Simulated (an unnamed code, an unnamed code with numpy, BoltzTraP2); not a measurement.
# VOF2: band edges, effective masses and transport, part 4 of 5

Aim: where do the bands of VOF2 have their extrema, how heavy are electrons and holes, and what Seebeck coefficient follows?

unnamed code; DFT PBEsol+U, scalar-relativistic, plane waves, PAW.

So far, gap on the ground-state mesh (eV): step 2 (a first look on a coarse mesh) 2.08; step 4 (relaxation) 2.25; step 5 (tight relaxation) 2.25; step 6 (bands over the whole zone) 2.25; step 9 (curvature at the band edges) 2.25.

## 10. Boltzmann transport at constant relaxation time

The bands are interpolated by star functions and summed on a fine mesh. With rigid bands and one relaxation time τ, the Seebeck coefficient is free of τ and the conductivities scale with it.

This step: DFT PBEsol+U, scalar-relativistic, plane waves, PAW (unnamed code with numpy post-processing).

Numbers from this step:

```
hole density-of-states mass at 300 K     : 9.35 m_e, all valleys
electron density-of-states mass at 300 K : 6.21 m_e, all valleys; rough where light
gap used                                 : 2.249 eV
```

Rigid bands, constant relaxation time; rows that the mesh does not resolve are left out. Transport, by row, the first 40 of 48 rows:

| T (K) | doping (cm^-3, + holes) | mu - E_VBM (eV) | S x (uV/K) | S y (uV/K) | S z (uV/K) | sigma/tau x (1/(Ω m s)) | sigma/tau y (1/(Ω m s)) | sigma/tau z (1/(Ω m s)) | kappa_e/tau x (W/(m K s)) | kappa_e/tau y (W/(m K s)) | kappa_e/tau z (W/(m K s)) | S² sigma/tau x (W/(m K² s)) | S² sigma/tau y (W/(m K² s)) | S² sigma/tau z (W/(m K² s)) | R_H, B along z (cm³/C) | Lorenz number (1e-8 V²/K²) | conductivity mass (m_e) | minority/majority carriers | mean S with tau ~ 1/DOS (uV/K) |
| --- | --- | --- | --- | --- | --- | --- | --- | --- | --- | --- | --- | --- | --- | --- | --- | --- | --- | --- | --- |
| 300 | -1.00e21 | 2.313 | -78.6 | -104.7 | -75.7 | 3.65e17 | 4.10e19 | 1.65e18 | 1.81e12 | 2.69e14 | 7.98e12 | 2.25e9 | 4.50e11 | 9.46e9 | -0.00575 | 2.16 | 1.96 | 1.00e-39 | -64.6 |
| 300 | -3.00e20 | 2.253 | -185.5 | -193.3 | -186.5 | 1.18e17 | 1.26e19 | 5.34e17 | 4.70e11 | 6.72e13 | 2.06e12 | 4.07e9 | 4.72e11 | 1.86e10 | -0.0196 | 1.75 | 1.91 | 3.40e-38 | -173.5 |
| 300 | -1.00e20 | 2.217 | -282.6 | -286.5 | -284.5 | 3.92e16 | 4.23e18 | 1.76e17 | 1.48e11 | 2.08e13 | 6.50e11 | 3.13e9 | 3.47e11 | 1.43e10 | -0.059 | 1.62 | 1.9 | 4.10e-37 | -270.3 |
| 300 | -3.00e19 | 2.184 | -387.3 | -390 | -389.4 | 1.17e16 | 1.27e18 | 5.26e16 | 4.35e10 | 6.08e12 | 1.91e11 | 1.76e9 | 1.93e11 | 7.97e9 | -0.197 | 1.58 | 1.9 | 5.00e-36 | -374.8 |
| 300 | -1.00e19 | 2.155 | -482.3 | -484.7 | -484.4 | 3.90e15 | 4.24e17 | 1.75e16 | 1.44e10 | 2.01e12 | 6.34e10 | 9.07e8 | 9.96e10 | 4.11e9 | -0.592 | 1.56 | 1.9 | 4.60e-35 | -469.6 |
| 300 | -3.00e18 | 2.123 | -586.1 | -588.4 | -588.3 | 1.17e15 | 1.27e17 | 5.25e15 | 4.31e9 | 6.02e11 | 1.90e10 | 4.02e8 | 4.40e10 | 1.82e9 | -1.97 | 1.56 | 1.9 | 5.10e-34 | -573.4 |
| 300 | -1.00e18 | 2.095 | -680.8 | -683.1 | -683 | 3.90e14 | 4.24e16 | 1.75e15 | 1.44e9 | 2.00e11 | 6.32e9 | 1.81e8 | 1.98e10 | 8.16e8 | -5.92 | 1.56 | 1.9 | 4.60e-33 | -668.1 |
| 300 | -1.00e17 | 2.035 | -879.3 | -881.5 | -881.4 | 3.90e13 | 4.24e15 | 1.75e14 | 1.44e8 | 2.00e10 | 6.32e8 | 30100000 | 3.30e9 | 1.36e8 | -59.2 | 1.56 | 1.9 | 4.60e-31 | -866.6 |
| 300 | 1.00e17 | 0.2295 | 975.6 | 941 | 1022 | 1.70e14 | 1.66e14 | 6.00e14 | 4.84e8 | 4.95e8 | 2.08e9 | 1.62e8 | 1.47e8 | 6.26e8 | 58.1 | 1.09 | 9.04 | 4.60e-31 | 926.3 |
| 300 | 1.00e18 | 0.17 | 777.2 | 742.6 | 823.3 | 1.70e15 | 1.66e15 | 6.00e15 | 4.84e9 | 4.95e9 | 2.08e10 | 1.03e9 | 9.13e8 | 4.06e9 | 5.81 | 1.09 | 9.04 | 4.60e-33 | 727.9 |
| 300 | 3.00e18 | 0.1416 | 682.6 | 647.9 | 728.6 | 5.11e15 | 4.96e15 | 1.80e16 | 1.45e10 | 1.48e10 | 6.23e10 | 2.38e9 | 2.08e9 | 9.55e9 | 1.94 | 1.09 | 9.04 | 5.20e-34 | 633.4 |
| 300 | 1.00e19 | 0.1104 | 578.9 | 544.4 | 624.8 | 1.70e16 | 1.65e16 | 6.00e16 | 4.84e10 | 4.93e10 | 2.08e11 | 5.70e9 | 4.89e9 | 2.34e10 | 0.58 | 1.09 | 9.04 | 4.60e-35 | 530 |
| 300 | 3.00e19 | 0.0819 | 484.3 | 450.1 | 530.1 | 5.10e16 | 4.92e16 | 1.80e17 | 1.45e11 | 1.47e11 | 6.23e11 | 1.20e10 | 9.97e9 | 5.06e10 | 0.193 | 1.09 | 9.05 | 5.10e-36 | 436.6 |
| 300 | 1.00e20 | 0.0503 | 381 | 347.9 | 426.2 | 1.69e17 | 1.60e17 | 6.01e17 | 4.78e11 | 4.79e11 | 2.08e12 | 2.45e10 | 1.94e10 | 1.09e11 | 0.057 | 1.09 | 9.09 | 4.50e-37 | 337 |
| 300 | 3.00e20 | 0.0205 | 287.3 | 256.9 | 331.1 | 4.99e17 | 4.54e17 | 1.81e18 | 1.40e12 | 1.36e12 | 6.24e12 | 4.12e10 | 3.00e10 | 1.99e11 | 0.0182 | 1.09 | 9.18 | 4.80e-38 | 253.3 |
| 300 | 1.00e21 | -0.0151 | 184.8 | 162.1 | 225.5 | 1.58e18 | 1.29e18 | 6.07e18 | 4.40e12 | 3.84e12 | 2.12e13 | 5.39e10 | 3.38e10 | 3.09e11 | 0.00473 | 1.1 | 9.46 | 3.60e-39 | 179.8 |
| 600 | -1.00e21 | 2.285 | -139.9 | -181.1 | -133.9 | 2.75e17 | 3.85e19 | 1.22e18 | 2.07e12 | 4.29e14 | 8.54e12 | 5.38e9 | 1.26e12 | 2.19e10 | -0.00583 | 1.83 | 2.11 | 1.50e-19 | -134.4 |
| 600 | -3.00e20 | 2.203 | -241 | -276 | -236.9 | 9.26e16 | 1.19e19 | 4.14e17 | 6.18e11 | 1.26e14 | 2.57e12 | 5.38e9 | 9.03e11 | 2.32e10 | -0.0196 | 1.75 | 2.05 | 2.50e-18 | -232.3 |
| 600 | -1.00e20 | 2.141 | -335.7 | -368.4 | -332.2 | 3.17e16 | 3.98e18 | 1.42e17 | 2.04e11 | 4.16e13 | 8.48e11 | 3.57e9 | 5.40e11 | 1.57e10 | -0.0589 | 1.71 | 2.03 | 2.50e-17 | -326.4 |
| 600 | -3.00e19 | 2.077 | -439.6 | -471.4 | -436.2 | 9.59e15 | 1.20e18 | 4.29e16 | 6.08e10 | 1.24e13 | 2.53e11 | 1.85e9 | 2.66e11 | 8.17e9 | -0.196 | 1.7 | 2.03 | 2.90e-16 | -430.1 |
| 600 | -1.00e19 | 2.019 | -534.3 | -565.9 | -531 | 3.20e15 | 3.99e17 | 1.44e16 | 2.02e10 | 4.13e12 | 8.43e10 | 9.15e8 | 1.28e11 | 4.05e9 | -0.589 | 1.69 | 2.03 | 2.60e-15 | -524.7 |
| 600 | -3.00e18 | 1.957 | -638 | -669.6 | -634.7 | 9.62e14 | 1.20e17 | 4.31e15 | 6.07e9 | 1.24e12 | 2.53e10 | 3.92e8 | 5.37e10 | 1.74e9 | -1.96 | 1.69 | 2.03 | 2.90e-14 | -628.5 |
| 600 | -1.00e18 | 1.9 | -732.7 | -764.2 | -729.4 | 3.21e14 | 4.00e16 | 1.44e15 | 2.02e9 | 4.12e11 | 8.42e9 | 1.72e8 | 2.33e10 | 7.64e8 | -5.89 | 1.69 | 2.03 | 2.60e-13 | -723.1 |
| 600 | -1.00e17 | 1.781 | -931.1 | -962.7 | -927.9 | 3.21e13 | 4.00e15 | 1.44e14 | 2.02e8 | 4.12e10 | 8.42e8 | 27800000 | 3.70e9 | 1.24e8 | -58.9 | 1.69 | 2.03 | 2.60e-11 | -921.6 |
| 600 | 1.00e17 | 0.5212 | 1006 | 993.8 | 1052 | 1.17e14 | 8.41e13 | 5.36e14 | 3.96e8 | 2.07e8 | 2.75e9 | 1.19e8 | 83000000 | 5.93e8 | 43.7 | 0.758 | 11.5 | 2.60e-11 | 1061 |
| 600 | 1.00e18 | 0.4022 | 807.7 | 795.4 | 853.4 | 1.17e15 | 8.41e14 | 5.36e15 | 3.96e9 | 2.07e9 | 2.75e10 | 7.65e8 | 5.32e8 | 3.90e9 | 4.37 | 0.758 | 11.5 | 2.60e-13 | 862.7 |
| 600 | 3.00e18 | 0.3454 | 713 | 700.7 | 758.7 | 3.52e15 | 2.52e15 | 1.61e16 | 1.19e10 | 6.22e9 | 8.25e10 | 1.79e9 | 1.24e9 | 9.25e9 | 1.46 | 0.758 | 11.5 | 2.90e-14 | 768.1 |
| 600 | 1.00e19 | 0.2831 | 609.3 | 597 | 655 | 1.17e16 | 8.40e15 | 5.36e16 | 3.96e10 | 2.07e10 | 2.75e11 | 4.35e9 | 2.99e9 | 2.30e10 | 0.436 | 0.759 | 11.5 | 2.60e-15 | 664.4 |
| 600 | 3.00e19 | 0.2261 | 514.5 | 502.3 | 560.2 | 3.51e16 | 2.51e16 | 1.61e17 | 1.19e11 | 6.20e10 | 8.26e11 | 9.30e9 | 6.34e9 | 5.04e10 | 0.145 | 0.759 | 11.5 | 2.90e-16 | 570 |
| 600 | 1.00e20 | 0.1634 | 410.5 | 398.4 | 456.3 | 1.17e17 | 8.31e16 | 5.35e17 | 3.96e11 | 2.05e11 | 2.76e12 | 1.97e10 | 1.32e10 | 1.11e11 | 0.043 | 0.762 | 11.5 | 2.60e-17 | 467 |
| 600 | 3.00e20 | 0.1053 | 314.9 | 303.3 | 361 | 3.46e17 | 2.43e17 | 1.60e18 | 1.19e12 | 6.03e11 | 8.31e12 | 3.43e10 | 2.24e10 | 2.08e11 | 0.0138 | 0.769 | 11.6 | 2.80e-18 | 374.3 |
| 600 | 1.00e21 | 0.0384 | 207.8 | 197.8 | 255.2 | 1.11e18 | 7.48e17 | 5.27e18 | 3.95e12 | 1.87e12 | 2.82e13 | 4.78e10 | 2.93e10 | 3.43e11 | 0.00361 | 0.796 | 11.9 | 2.30e-19 | 276.7 |
| 900 | -1.00e21 | 2.242 | -172.3 | -223 | -163.6 | 2.14e17 | 3.61e19 | 9.32e17 | 1.74e12 | 5.11e14 | 6.92e12 | 6.35e9 | 1.80e12 | 2.50e10 | -0.00598 | 1.55 | 2.27 | 1.10e-12 | -193.3 |
| 900 | -3.00e20 | 2.133 | -274.9 | -322.7 | -267.6 | 7.10e16 | 1.11e19 | 3.12e17 | 5.43e11 | 1.54e14 | 2.17e12 | 5.37e9 | 1.15e12 | 2.23e10 | -0.02 | 1.52 | 2.21 | 1.50e-11 | -288.5 |
| 900 | -1.00e20 | 2.044 | -369.5 | -416.1 | -362.5 | 2.43e16 | 3.72e18 | 1.07e17 | 1.82e11 | 5.15e13 | 7.28e11 | 3.32e9 | 6.44e11 | 1.41e10 | -0.0601 | 1.51 | 2.2 | 1.40e-10 | -381.2 |
| 900 | -3.00e19 | 1.949 | -473.2 | -519.5 | -466.4 | 7.37e15 | 1.12e18 | 3.24e16 | 5.49e10 | 1.54e13 | 2.19e11 | 1.65e9 | 3.02e11 | 7.06e9 | -0.2 | 1.51 | 2.19 | 1.60e-9 | -484.3 |
| 900 | -1.00e19 | 1.863 | -567.8 | -614 | -561.1 | 2.46e15 | 3.73e17 | 1.08e16 | 1.83e10 | 5.15e12 | 7.30e10 | 7.94e8 | 1.41e11 | 3.41e9 | -0.601 | 1.51 | 2.19 | 1.50e-8 | -578.8 |
| 900 | -3.00e18 | 1.77 | -671.6 | -717.7 | -664.9 | 7.39e14 | 1.12e17 | 3.26e15 | 5.49e9 | 1.54e12 | 2.19e10 | 3.33e8 | 5.76e10 | 1.44e9 | -2 | 1.51 | 2.19 | 1.60e-7 | -682.4 |
| 900 | -1.00e18 | 1.684 | -766.2 | -812.4 | -759.5 | 2.46e14 | 3.73e16 | 1.09e15 | 1.84e9 | 5.15e11 | 7.36e9 | 1.45e8 | 2.46e10 | 6.26e8 | -6.01 | 1.51 | 2.19 | 1.50e-6 | -777.1 |
| 900 | -1.00e17 | 1.506 | -963.3 | -1011 | -956.2 | 2.47e13 | 3.73e15 | 1.09e14 | 2.75e8 | 5.15e10 | 1.22e9 | 22900000 | 3.81e9 | 99400000 | -60.1 | 1.53 | 2.19 | 1.50e-4 | -975.5 |

Mean of the diagonal. The Seebeck coefficient by p-type doping:

| p-type doping (cm^-3) | 300 K (μV/K) | 600 K (μV/K) | 900 K (μV/K) |
| --- | --- | --- | --- |
| 1.0e17 | 979 | 1017 | 1020 |
| 1.0e18 | 781 | 819 | 830 |
| 3.0e18 | 686 | 724 | 736 |
| 1.0e19 | 583 | 620 | 632 |
| 3.0e19 | 488 | 526 | 537 |
| 1.0e20 | 385 | 422 | 433 |
| 3.0e20 | 292 | 326 | 338 |
| 1.0e21 | 191 | 220 | 231 |

The density of states has structure finer than the step of the table below, so its rows give means over 0.2 eV, whole bins alone (the curve runs from -1.5 to 3.74 eV). Peaks (eV: height): -1.46: 9.93, -0.42: 3.50, -0.06: 5.12, 2.48: 2.56, 3.36: 3.41.

Density of states against energy, zero at the valence-band maximum; means over each step:

| energy (eV) | density of states (states/eV/cell) |
| --- | --- |
| -1.4 | 7.09 |
| -1.2 | 3.61 |
| -1.0 | 0.553 |
| -0.8 | 0 |
| -0.6 | 0 |
| -0.4 | 1.18 |
| -0.2 | 2.17 |
| 0.0 | 1.65 |
| 0.2 | 0 |
| 0.4 | 0 |
| 0.6 | 0 |
| 0.8 | 0 |
| 1.0 | 0 |
| 1.2 | 0 |
| 1.4 | 0 |
| 1.6 | 0 |
| 1.8 | 0 |
| 2.0 | 0 |
| 2.2 | 0.194 |
| 2.4 | 1.56 |
| 2.6 | 1.49 |
| 2.8 | 1.05 |
| 3.0 | 1.10 |
| 3.2 | 2.52 |
| 3.4 | 2.73 |
| 3.6 | 2.65 |

Settings: bands on 12×12×12 points, 2602 star functions (5 a point), sums on 63×63×77; no shift of the gap.

## 11. The same bands in BoltzTraP2

BoltzTraP2 reads the same dense bands, as an independent check.

This step: DFT PBEsol+U, scalar-relativistic, plane waves, PAW; rigid bands, constant relaxation time (BoltzTraP2 26.3.1).

Launch:

```
> btp2 -vv -n 2 interpolate -m 8 -e -0.2 -E 0.2 boltztrap.boltztrap
> btp2 -vv -n 2 integrate interpolation.bt2 300:1000:300
```

Numbers of over 12 decimals in the logs are rounded to 6 here.

Log:

```text
[... loader messages cut ...]
INFO    │ successfully loaded a VASP calculation
INFO    │ Fermi energy: 0.164334
INFO    │ Number of independent second-order linear response tensors: 4
INFO    │ Nvalence (before BANDANA) = 33.0
INFO    │ BANDANA output
INFO    │ 8 -0.070541 -0.034046 True
INFO    │ 9 -0.057337 -0.00479019 True
INFO    │ 10 -0.044018 -0.0018288 True
INFO    │ 11 -0.038236 0.019552 True
INFO    │ 12 -0.013711 0.034710 True
INFO    │ 13 0.014984 0.065151 True
INFO    │ 14 0.035225 0.073748 True
INFO    │ 15 0.062241 0.086961 True
INFO    │ 16 0.107364 0.123013 True
INFO    │ 17 0.205655 0.261789 True
INFO    │ 18 0.210778 0.264760 True
INFO    │ 19 0.257866 0.303398 True
INFO    │ 20 0.278798 0.368397 True
INFO    │ 35 -0.059239 -0.031648 True
INFO    │ 36 -0.047758 -0.00498996 True
INFO    │ 37 -0.036441 -0.00088263 True
INFO    │ 38 -0.026662 0.020919 True
INFO    │ 39 -0.011174 0.036226 True
INFO    │ 40 0.017075 0.063439 True
INFO    │ 41 0.037714 0.071435 True
INFO    │ 42 0.060567 0.085561 True
INFO    │ 43 0.235198 0.283568 True
INFO    │ 44 0.239169 0.289692 True
INFO    │ 45 0.269633 0.295628 True
INFO    │ 46 0.292794 0.322934 True
INFO    │ 47 0.299938 0.391360 True
INFO    │ Nvalence (after BANDANA chops off low and high lying bands) = 17.0
INFO    │ there are 476 irreducible k points in the input
INFO    │ 3808 irreducible k points have been requested
INFO    │ 4 unique rotations
INFO    │ 15232 total k points in the sphere
INFO    │ 3909 irreducible k points have been generated
INFO    │ the interpolation took 0.822 s
INFO    │ about to save the results to <dir>
INFO    │ saving the results took 0.256 s
INFO    │ successfully loaded a BT2 calculation
INFO    │ Fermi energy: 0.164334
INFO    │ sucessfully loaded interpola
```

Run time: 8.1 s. Hardware: 2 threads of Arm Neoverse V1, shared host; peak memory 1 GiB; 10 s of CPU time.

(Part 4 of 5 ends here.)

[Launcher and loader lines and one remark on files are left out of these logs.]

[Logs are printed without paths, hosts, clocks, repeated set-up lines and the standing remarks that a program may print on its own settings, such as how far it seeks lower states.]

[Hosts, paths, dates, database ids (printed as entryN), source tags and the programs' standing remarks are cut or masked in the printed files.]
